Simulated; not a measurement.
**A Hubbard U under G0W0: TiO2 (Anatase)**

Wanted: the sensitivity of G0W0 for TiO2 (Anatase) to the U on Ti d.

Main program and level: unnamed code; G0W0 on a series of starts, plane waves, PAW.

**Experimental background.**

- Gap 3.3 eV: indirect optical gap from Tauc plot; spectroscopic ellipsometry, Tauc plot; film (electron-beam evaporated polycrystalline film on Si, about 100 nm, slightly oxygen deficient (about 2 at%)) (“Defective TiO2 with high photoconductive gain for efficient and stable planar heterojunction perovskite solar cells”, 2016, pmc:4992141).

- Gap 3.17 eV: gap from valence band edge and flat band potential; valence-band XPS and Mott-Schottky plots; film (“Enhancement of Titania Photoanode Performance by Sandwiching Copper between Two Titania Layers”, 2020, pmc:7579609).

- Gap 3.15 eV: indirect optical gap from Tauc plot; UV-Vis absorption, Tauc plot; 300 K; film (hydrothermal mesoporous TiO2 film, mainly anatase) (“Preparation of Carbon Nanotube/TiO2 Mesoporous Hybrid Photoanode with Iron Pyrite (FeS2) Thin Films Counter Electrodes for Dye-Sensitized Solar Cell”, 2016, pmc:4886676).

- Gap 3.87 eV: direct optical gap from Tauc plot; UV-vis absorption, Tauc plot; film (thin TiO2 layer grown by atomic layer deposition) (“Development of 2-in-1 Sensors for the Safety Assessment of Lithium-Ion Batteries via Early Detection of Vapors Produced by Electrolyte Solvents”, 2023, pmc:10251352).

- Gap 3.98 eV: direct quasiparticle gap around Gamma; experiment quoted from earlier work; bulk crystal (anatase, value from earlier experiment) (quoted in “Giant exciton Mott density in anatase TiO2”, 2020, arxiv:2007.10051).

This is a selection; 13 further reports are not listed.

### 1. The starting structure

The structure is tetragonal, space group I4_1/amd (No. 141). Conventional cell: a = 3.784 Å, b = 3.784 Å, c = 9.515 Å, α = 90.00°, β = 90.00°, γ = 90.00°. Ti has 6 O at 1.93 to 1.98 Å nearest. O has 3 Ti at 1.93 to 1.98 Å nearest. Farther neighbours and most contacts between anions are not listed.

The cell and positions come from the Crystallography Open Database and are kept as given unless a step says otherwise. The default PAW set here is soft_2. Its files were made with PBE.

### 2. Start PBE

Now the one-shot GW correction: screening in the RPA, then the self-energy of the levels asked for.

This step: G0W0 on PBE, plane waves, PAW.

File input.yaml:

```yaml
crystal:
  lattice:
    - [-1.8921, 1.8921, 4.7573]
    - [1.8921, -1.8921, 4.7573]
    - [1.8921, 1.8921, -4.7573]
  atoms:
    - { symbol: Ti, position: [0.0, 0.0, 0.0] }
    - { symbol: Ti, position: [0.75, 0.25, 0.5] }
    - { symbol: O, position: [0.2081, 0.2081, 0.0] }
    - { symbol: O, position: [0.9581, 0.4581, 0.5] }
    - { symbol: O, position: [0.5419, 0.0419, 0.5] }
    - { symbol: O, position: [0.7919, 0.7919, 0.0] }
kpoints:
  mp_grid: { grid: [6, 6, 6] }
hamiltonian:
  xc: pbe
scf:
  occupations: { method: fixed }
gw:
  n_empty_bands: 284
  ecut_chi: 150.0
  qp_bands: [v2, c2]
  qp_kpoints: band_edges
  screening: { model: contour_deformation }
```

Started as:

```bash
> dft run input.yaml --threads 3 --pin off --max-ram 64512MiB --backend cuda --events-out ev --progress --plain --runs-dir out --devices 1 --max-vram 24GiB  # rebuilt from the run's record
```

Numbers of over 12 decimals in the logs are rounded to 6 here.

Output:

```text
GPUs: using 1 of 1 available (devices: 1).
Engine: dft, x86_64-unknown-linux-gnu
Pseudopotentials: kind: paw
Pseudopotential: Ti, paw, valence charge 12, recommended cutoff 420 eV (normal), Ti.paw
Pseudopotential: O, paw, valence charge 6, recommended cutoff 420 eV (normal), O.paw
Functional definition: PBE
  parameter kappa = 0.804
  parameter beta = 0.066725
  exchange = pbe_x(kappa = kappa, mu = beta*pi^2/3)
  correlation = pbe_c(beta = beta)
device memory: the entry about to start is reckoned to put 1.2 GiB on a device that reports 72.6 GiB free (of which the cap on the GPU budget leaves the run 24.0 GiB)
GPU FFT provider: cuFFT
GPU libraries: cuBLAS 13.8.2, cuFFT 12.4.0, cuSOLVER 12.3.4
Crystal: 6 atoms, lattice volume = 68.125 Å³
Basis set: ecut = 420 eV, 1315 PW (Γ)
Bands: 30, of which v1, the nominal top of the filled ones, is band 24 counted from 1 (23 counted from 0)
Symmetry: 16 space group operations
Space group: I41/amd (ITA 141), of the structure as read, at distance tolerance 4.1e-5 Å
k-points: 30 of 216
Non-local potential: Ti, projectors of the file, l = 0: 3, l = 1: 2, l = 2: 3, l = 3: 1
Non-local potential: O, projectors of the file, l = 0: 2, l = 1: 2, l = 2: 1
PAW form: soft (Blöchl's): semilocal exchange-correlation on the pseudo side does not see the compensation charge
PAW one-centre angular grid: Ti, 590 points (default); XC on 64 Gauss nodes
PAW one-centre angular grid: O, 110 points (default); XC on 64 Gauss nodes
Initial density: superposition of atomic densities (neutral atoms: chi_scale 0, normalization atom), corrected by the library's trained network
Initial wavefunctions: pseudopotential atomic-orbital guess
GPU buffer pool allocated for 64000 grid points (all kernels)
GPU transforms: local potential and band sums: pruned to the plane-wave sphere, on 40×40×40
Functional: x = pbe(κ = 0.804, μ = 0.219515), c = pbe(β = 0.066725)
SCF iter   1: F=—  HF=-7277.469444 eV  |F-HF|=—  |Δ(HF+E_count)|=         —  Δρ=3.44e-3  dr2=3.18e-3  ethr=1.77e-3  ⟨swp⟩=4.1  Hψ=3412  notcnv=0  defer=78
preconditioner: auto → none  [insulator: Δε(μ)=2.183 eV  Ē_g=9.668 eV  n_scr=14 (ndim 8)  ℏωp=25.4 eV  f_vac=0.102  ε∞_Penn≈7.9]
SCF iter   2: F=—  HF=-7277.471126 eV  |F-HF|=—  |Δ(HF+E_count)|=   1.68e-3  Δρ=2.66e-3  dr2=3.64e-3  ethr=6.63e-6  ⟨swp⟩=3.2  Hψ=1878  notcnv=0  defer=120
SCF iter   3: F=—  HF=-7277.470946 eV  |F-HF|=—  |Δ(HF+E_count)|=   1.80e-4  Δρ=1.46e-3  dr2=9.74e-4  ethr=6.63e-6  ⟨swp⟩=2.0  Hψ=1371  notcnv=0  defer=120
SCF iter   4: F=—  HF=-7277.471071 eV  |F-HF|=—  |Δ(HF+E_count)|=   1.25e-4  Δρ=5.98e-4  dr2=1.55e-4  ethr=2.03e-6  ⟨swp⟩=2.0  Hψ=1204  notcnv=0  defer=120
SCF iter   5: F=—  HF=-7277.471109 eV  |F-HF|=—  |Δ(HF+E_count)|=   3.85e-5  Δρ=1.19e-4  dr2=5.70e-6  ethr=3.22e-7  ⟨swp⟩=2.0  Hψ=1120  notcnv=0  defer=64
SCF iter   6: F=-7277.471112 eV  HF=-7277.471112 eV  |F-HF|=4.60e-9  |Δ(HF+E_count)|=   2.67e-6  Δρ=1.17e-5  dr2=5.25e-8  ethr=2.08e-10  ⟨swp⟩=7.8  Hψ=3764  notcnv=0
SCF 1 converged in 6 iterations: F = -7277.471112 eV  dr2 = 5.25e-8
[...]
device memory: the entry about to start is reckoned to put 1.3 GiB (of the 1.4 GiB reckoned in all, the device holds 0.1 GiB already) on a device that reports 68.0 GiB free (of which the cap on the GPU budget leaves the run 23.9 GiB)
NSCF: frozen V_eff on 30 k-points, pencils in batches of 32, up to order 120
[...]
device memory: the entry about to start is reckoned to put 4.3 GiB on a device that reports 67.9 GiB free (of which the cap on the GPU budget leaves the run 24.0 GiB)
NSCF: frozen V_eff on 30 k-points
G₀W₀ screening: q 1/30
[... further progress lines ...]
device memory: the entry about to start is reckoned to put 0.6 GiB on a device that reports 53.9 GiB free (of which the cap on the GPU budget leaves the run 24.0 GiB)
NSCF: frozen V_eff on 1 k-points
device memory: the entry about to start is reckoned to put 0.6 GiB on a device that reports 53.3 GiB free (of which the cap on the GPU budget leaves the run 24.0 GiB)
NSCF: frozen V_eff on 1 k-points
device memory: the entry about to start is reckoned to put 0.6 GiB on a device that reports 53.4 GiB free (of which the cap on the GPU budget leaves the run 24.0 GiB)
NSCF: frozen V_eff on 1 k-points
SCF converged after 6 iterations
Free energy (F): -7277.471112 eV
Harris-Foulkes:  -7277.471112 eV  (|F-HF|=4.60e-9)
Internal energy: -7277.471112 eV  (E = F + TS)
E sigma→0 (E₀):  -7277.471112 eV
Fermi energy:    7.290149 eV
--- Per-component energies (eV) ---
  E_band       = -455.205566
  E_kinetic    = 1248.477498
  E_local      = -3570.329959  (includes V_loc(G=0)·N_el)
  E_nonlocal   = 196.559977
  E_hartree    = 1385.281100
  E_xc         = -492.965259
  E_vxc        = -624.309321  (∫ρ·V_xc dr)
  E_paw        = -2722.308975  (= ΣΔE_a)
  E_vpaw       = -476.184549  (= ΣTr[D̂ρ^β])
  E_aug_tail   = 0.010058  (compensation charges beyond the density's cutoff)
  E_ewald      = -3322.195552
  E_smearing   = -0.000000  (= −TS)
  E_closure    = 0.000000  (closes the sum)
  Σ components = -7277.471112   (vs F -7277.471112, Δ=0.00e0)
--- Band table (eV; the first three rows and the last of 30) ---
  k-point 0: bands = [... 20 lower, 6.5768, 6.5768, 6.8603, 6.8603, 9.4571, 10.1979, 11.3381, 11.3381, ... 2 higher]
  k-point 1: bands = [... 20 lower, 5.9961, 6.1682, 6.6813, 7.0711, 10.2981, 10.3998, 10.5942, 11.0350, ... 2 higher]
  k-point 2: bands = [... 20 lower, 5.2662, 6.3837, 6.7441, 7.2230, 10.4095, 10.6690, 10.8331, 11.1645, ... 2 higher]
  k-point 29: bands = [... 20 lower, 6.0736, 6.0736, 7.2097, 7.2097, 9.8146, 9.8146, 11.1183, 11.1183, ... 2 higher]
--- G₀W₀: contour deformation, 7 samples at zero and on the imaginary axis and 2 off it, 216 q-points, 284 empty bands' worth ---
  eigenvalues of the whole cell's RPA ε∞ on this k-mesh (on a slab, of 1 + 4πα/V) = 6.0104, 6.5650, 6.5650; static W/v taken at q = 0 is 0.155487
  gw.qp_kpoints: band_edges: 24 of 30 stored k-points solved, in 1 pass; an edge of the gap read off the rows below is read off those points alone
    valence top: of the k-points left out ik 7 came nearest to being solved in a further pass, in band 24 (counted from 1, as in the quasiparticle table): it holds the edge there only if its correction is more favourable than any solved in that band by at least 0.529 eV; those differ by 0.062 eV
    conduction bottom: of the k-points left out ik 27 came nearest to being solved in a further pass, in band 25 (counted from 1, as in the quasiparticle table): it holds the edge there only if its correction is more favourable than any solved in that band by at least 0.882 eV; those differ by 0.157 eV
    ik  band        ε_KS         Σx   Σc(E_QP)       V_xc       Z   E_QP_lin       E_QP  E_QP is
     0    23      6.8603   -25.3206     4.6402   -20.3244  0.7005     6.5013     6.5042  root
     0    24      6.8603   -25.3206     4.6402   -20.3244  0.7005     6.5013     6.5042  root
     0    25      9.4571   -13.0752    -6.5812   -20.7917  0.7302    10.6174    10.5924  root
     0    26     10.1979   -13.4563    -7.4433   -22.1402  0.7095    11.4767    11.4385  root
     1    23      6.6813   -25.8880     4.6135   -20.8930  0.7104     6.2967     6.2999  root
     1    24      7.0711   -25.7413     4.5888   -20.8004  0.7078     6.7165     6.7191  root
     1    25     10.2981   -13.3669    -7.4910   -22.0988  0.7096    11.5774    11.5390  root
     1    26     10.3998   -14.3012    -6.5046   -21.9275  0.7101    11.5509    11.5216  root
     2    23      6.7441   -25.3313     4.5910   -20.3801  0.7030     6.3810     6.3839  root
     2    24      7.2230   -25.6906     4.5781   -20.7911  0.7050     6.8994     6.9016  root
     2    25     10.4095   -13.6317    -7.4700   -22.3636  0.7090    11.7113    11.6715  root
     2    26     10.6690   -14.7392    -6.9164   -22.8996  0.7078    11.9514    11.9131  root
     3    23      7.2901   -25.8087     4.5527   -20.9375  0.7077     6.9696     6.9717  root
     3    24      7.2901   -25.8087     4.5527   -20.9375  0.7077     6.9696     6.9717  root
[...]
28    26     10.3065   -13.8871    -6.8931   -21.9573  0.7128    11.5161    11.4836  root
    29    23      7.2097   -26.1440     4.4479   -21.3790  0.7136     6.8906     6.8925  root
    29    24      7.2097   -26.1440     4.4479   -21.3790  0.7136     6.8906     6.8925  root
    29    25      9.8146   -13.2308    -6.9915   -21.4109  0.7208    11.0340    11.0031  root
    29    26      9.8146   -13.2308    -6.9915   -21.4109  0.7208    11.0340    11.0031  root
```

Run time: 62 s. Hardware: 1 × NVIDIA H100 80GB HBM3 (shared by 3 runs) with 3 threads of AMD EPYC 7R13 (Zen 3), shared host; peak memory 1.8 GiB.

Numbers from this step:

```
bands summed                                 : 308
RPA ε∞ on this mesh (eigenvalues)            : 6.010, 6.565, 6.565
plane waves in the screening matrix          : 293
q-points in the mesh                         : 216
G0W0 gap on the mesh                         : 3.621 eV
k of the valence top                         : 0, 0, -0.5
k of the conduction bottom                   : 0, 0, 0
starting gap on the mesh                     : 2.167 eV
Z at the valence top                         : 0.7077
Z at the conduction bottom                   : 0.7302
least direct G0W0 gap on the computed points : 3.954 eV
```

The gap on the mesh goes from 2.17 eV to 3.62 eV, a correction of +1.45 eV. Between the two edge states, bare exchange in place of the xc potential would open the gap by 12.59 eV, and correlation takes back 11.13 eV.

### 3. Start PBE+U(Ti-d,1)

A Hubbard term shifts the chosen shell in the start, and with it the screening and the orbitals.

This step: G0W0 on PBE+U, plane waves, PAW.

Changes to input.yaml since step 2:

```diff
@@ -16,2 +16,3 @@
   xc: pbe
+  hubbard: { sites: [{ species: Ti, l: d, u_eff: 1.0 }] }
 scf:
```

Output:

```text
Ti: projections on atomic orbitals take those of the free atom [Ne] 3s2 3p6 3d2 4s2, of charge +0.00 (hamiltonian.pseudopotentials.projection_atoms); the dataset's partial waves leave at most 4.1e-7 of an orbital's norm unspanned inside its sphere
O: projections on atomic orbitals take those of the free atom [He] 2s2 2p4, of charge +0.00 (hamiltonian.pseudopotentials.projection_atoms); the dataset's partial waves leave at most 1.9e-8 of an orbital's norm unspanned inside its sphere
GPUs: using 1 of 1 available (devices: 1).
[...]
GPU FFT provider: cuFFT
GPU libraries: cuBLAS 13.8.2, cuFFT 12.4.0, cuSOLVER 12.3.4
Crystal: 6 atoms, lattice volume = 68.125 Å³
Basis set: ecut = 420 eV, 1315 PW (Γ)
Bands: 30, of which v1, the nominal top of the filled ones, is band 24 counted from 1 (23 counted from 0)
Symmetry: 16 space group operations
[...]
k-points: 30 of 216
[...]
GPU buffer pool allocated for 64000 grid points (all kernels)
[...]
Occupation matrices written to <dir>
[...]
0    23      6.9328   -25.3889     4.6786   -20.3187  0.7033     6.5378     6.5412  root
     0    24      6.9328   -25.3889     4.6786   -20.3187  0.7033     6.5378     6.5412  root
     0    25      9.6478   -13.0195    -6.5714   -20.5346  0.7306    10.6081    10.5916  root
     0    26     10.3760   -13.4059    -7.4028   -21.8662  0.7103    11.4598    11.4335  root
     1    23      6.7441   -25.9249     4.6139   -20.8946  0.7135     6.3240     6.3277  root
     1    24      7.1418   -25.7802     4.6175   -20.7771  0.7102     6.7532     6.7562  root
     1    25     10.4782   -13.3165    -7.4479   -21.8206  0.7104    11.5608    11.5344  root
     1    26     10.5561   -14.2081    -6.5152   -21.7031  0.7115    11.5573    11.5360  root
[...]
29    23      7.2766   -26.1805     4.4762   -21.3545  0.7160     6.9244     6.9268  root
    29    24      7.2766   -26.1805     4.4762   -21.3545  0.7160     6.9244     6.9268  root
    29    25      9.9994   -13.1787    -6.9672   -21.1466  0.7214    11.0210    11.0001  root
    29    26      9.9994   -13.1787    -6.9672   -21.1466  0.7214    11.0210    11.0001  root
[key lines of the parts left out:]
SCF converged after 8 iterations
Free energy (F): -7275.757855 eV
Fermi energy:    7.366029 eV
```

Run time: 24 s. Hardware: 1 × NVIDIA H100 80GB HBM3 (shared by 3 runs) with 3 threads; peak memory 1.8 GiB; 48 s of CPU time.

Numbers from this step:

```yaml
bands_summed: 308
rpa_eps_infinity_on_this_mesh_eigenvalues: 5.832, 6.333, 6.333
plane_waves_in_the_screening_matrix: 293
q_points_in_the_mesh: 216
g0w0_gap_on_the_mesh: 3.582 eV
k_of_the_valence_top: 0, 0, -0.5
k_of_the_conduction_bottom: 0, 0, 0
starting_gap_on_the_mesh: 2.282 eV
z_at_the_valence_top: 0.7104
z_at_the_conduction_bottom: 0.7306
least_direct_g0w0_gap_on_the_computed_points: 3.918 eV
```

Against the run with 6×6×6 mesh, 284 empty bands, screening to 150 eV on PBE, the gap moves by −0.04 eV, while the start moved by +0.11 eV.

### 4. Start PBE+U(Ti-d,3)

Changes to input.yaml since step 3:

```diff
@@ -16,3 +16,3 @@
   xc: pbe
-  hubbard: { sites: [{ species: Ti, l: d, u_eff: 1.0 }] }
+  hubbard: { sites: [{ species: Ti, l: d, u_eff: 3.0 }] }
 scf:
```

Output:

```text
[...]
GPUs: using 1 of 1 available (devices: 1).
[...]
GPU FFT provider: cuFFT
GPU libraries: cuBLAS 13.8.2, cuFFT 12.4.0, cuSOLVER 12.3.4
Crystal: 6 atoms, lattice volume = 68.125 Å³
Basis set: ecut = 420 eV, 1315 PW (Γ)
Bands: 30, of which v1, the nominal top of the filled ones, is band 24 counted from 1 (23 counted from 0)
Symmetry: 16 space group operations
[...]
k-points: 30 of 216
[...]
1    26     10.8969   -14.0086    -6.5386   -21.2128  0.7144    11.5715    11.5625  root
[...]
29    23      7.4134   -26.2587     4.5327   -21.3050  0.7213     6.9892     6.9925  root
    29    24      7.4134   -26.2587     4.5327   -21.3050  0.7213     6.9892     6.9925  root
    29    25     10.4006   -13.0678    -6.9199   -20.5849  0.7228    11.0046    10.9977  root
    29    26     10.4006   -13.0678    -6.9199   -20.5849  0.7228    11.0046    10.9977  root
[key lines of the parts left out:]
SCF converged after 8 iterations
Free energy (F): -7272.408174 eV
Fermi energy:    7.521971 eV
```

Wall time 23 s (1 × NVIDIA H100 80GB HBM3 (shared by 3 runs) with 3 threads); peak memory 1.7 GiB; 45 s of CPU time.

This step gave:

| Quantity | Value |
| --- | --- |
| bands summed | 308 |
| RPA ε∞ on this mesh (eigenvalues) | 5.487, 5.892, 5.892 |
| plane waves in the screening matrix | 293 |
| G0W0 gap on the mesh | 3.513 eV |
| k of the valence top | 0, 0, -0.5 |
| k of the conduction bottom | 0, 0, 0 |
| starting gap on the mesh | 2.539 eV |
| least direct G0W0 gap on the computed points | 3.853 eV |

Against the run with 6×6×6 mesh, 284 empty bands, screening to 150 eV on PBE+U(Ti-d,1), the gap moves by −0.07 eV, while the start moved by +0.26 eV.

### 5. Start PBE+U(Ti-d,5)

Changes to input.yaml since step 4:

```diff
@@ -16,3 +16,3 @@
   xc: pbe
-  hubbard: { sites: [{ species: Ti, l: d, u_eff: 3.0 }] }
+  hubbard: { sites: [{ species: Ti, l: d, u_eff: 5.0 }] }
 scf:
```

Output:

```text
[...]
GPUs: using 1 of 1 available (devices: 1).
[...]
GPU FFT provider: cuFFT
GPU libraries: cuBLAS 13.8.2, cuFFT 12.4.0, cuSOLVER 12.3.4
Crystal: 6 atoms, lattice volume = 68.125 Å³
Basis set: ecut = 420 eV, 1315 PW (Γ)
Bands: 30, of which v1, the nominal top of the filled ones, is band 24 counted from 1 (23 counted from 0)
Symmetry: 16 space group operations
[...]
k-points: 30 of 216
[...]
1    26     11.3051   -13.1036    -7.2666   -20.5917  0.7145    11.5276    11.5267  root
[...]
29    23      7.5536   -26.3438     4.5883   -21.2553  0.7271     7.0490     7.0534  root
    29    24      7.5536   -26.3438     4.5883   -21.2553  0.7271     7.0490     7.0534  root
    29    25     10.8508   -12.9488    -6.8737   -19.9741  0.7244    11.0029    11.0025  root
    29    26     10.8508   -12.9488    -6.8737   -19.9741  0.7244    11.0029    11.0025  root
[key lines of the parts left out:]
SCF converged after 9 iterations
Free energy (F): -7269.168597 eV
Fermi energy:    7.682652 eV
```

Wall time 24 s (1 × NVIDIA H100 80GB HBM3 (shared by 3 runs) with 3 threads); peak memory 1.7 GiB; 47 s of CPU time.

This step gave:

```yaml
bands_summed: 308
rpa_eps_infinity_on_this_mesh_eigenvalues: 5.163, 5.484, 5.484
plane_waves_in_the_screening_matrix: 293
g0w0_gap_on_the_mesh: 3.456 eV
k_of_the_valence_top: 0, 0, -0.5
k_of_the_conduction_bottom: 0, 0, 0
starting_gap_on_the_mesh: 2.840 eV
least_direct_g0w0_gap_on_the_computed_points: 3.800 eV
```

Against the run with 6×6×6 mesh, 284 empty bands, screening to 150 eV on PBE+U(Ti-d,3), the gap moves by −0.06 eV, while the start moved by +0.30 eV.

### 6. The series

All with 6×6×6 mesh, 284 empty bands, screening to 150 eV. Times are wall times on 1 × NVIDIA H100 80GB HBM3 (shared by 3 runs) with 3 threads of AMD EPYC 7R13 (Zen 3), shared host, good to a factor of about two.

```tsv
U on Ti d (eV)	starting gap (eV)	G0W0 gap (eV)	shift (eV)	mean RPA ε∞	time
0	2.17	3.62	+1.45	6.38	62 s
1	2.28	3.58	+1.30	6.17	24 s
3	2.54	3.51	+0.97	5.76	23 s
5	2.84	3.46	+0.62	5.38	24 s
```

### 7. What came out

| Item | Value |
| --- | --- |
| PBE | start 2.17 eV, G0W0 3.62 eV |
| PBE+U(Ti-d,1) | start 2.28 eV, G0W0 3.58 eV |
| PBE+U(Ti-d,3) | start 2.54 eV, G0W0 3.51 eV |
| PBE+U(Ti-d,5) | start 2.84 eV, G0W0 3.46 eV |
| known limits | not at the basis limit |

From 0 to 5 eV the starting gap changes by +0.67 eV and the G0W0 gap by −0.16 eV, while the mean ε∞ goes from 6.38 to 5.38. The correction stays positive over the whole series, so no start here reproduces itself. Against experiment, by G0W0@PBE: the gap of 3.62 eV lies +0.32 eV from the measured 3.3 eV (indirect, 2016); the gap of 3.62 eV lies +0.45 eV from the measured 3.17 eV (kind not stated, 2020); the gap of 3.62 eV lies +0.47 eV from the measured 3.15 eV (indirect, 300 K, 2016); the direct gap of 3.95 eV lies +0.08 eV from the measured 3.87 eV (direct, 2023); the direct gap of 3.95 eV lies −0.03 eV from the measured 3.98 eV (electronic, quoted 2020). An exciton line or allowed optical edge lies below the quasiparticle gap by the binding energy; a forbidden edge can push the onset above it. The fundamental gap at the top of the series is 3.46 eV. These are gaps on a coarse mesh. The calculation has static nuclei and no excitons; a measured gap holds zero-point and thermal motion, which mostly lowers it. Bands and cutoff are finite, so the gap is not at the basis limit. The miss can reach some tenths of an eV and take either sign; the mesh is an error of its own.

[Paths, hosts, dates, memory and timing lines, banners, echoed tables and standing remarks are left out of the program output.]

[Logs are printed without paths, hosts, clocks, repeated set-up lines and the standing remarks that a program may print on its own settings, such as how far it seeks lower states.]

[Runs of the session that timed out or met a known fault of the program may be left out.]

[Cells called generated may have been cut or substituted from an entry of the Crystallography Open Database or the Materials Project.]

[Hosts, paths, dates, database ids (printed as entryN), source tags and the programs' standing remarks are cut or masked in the printed files.]
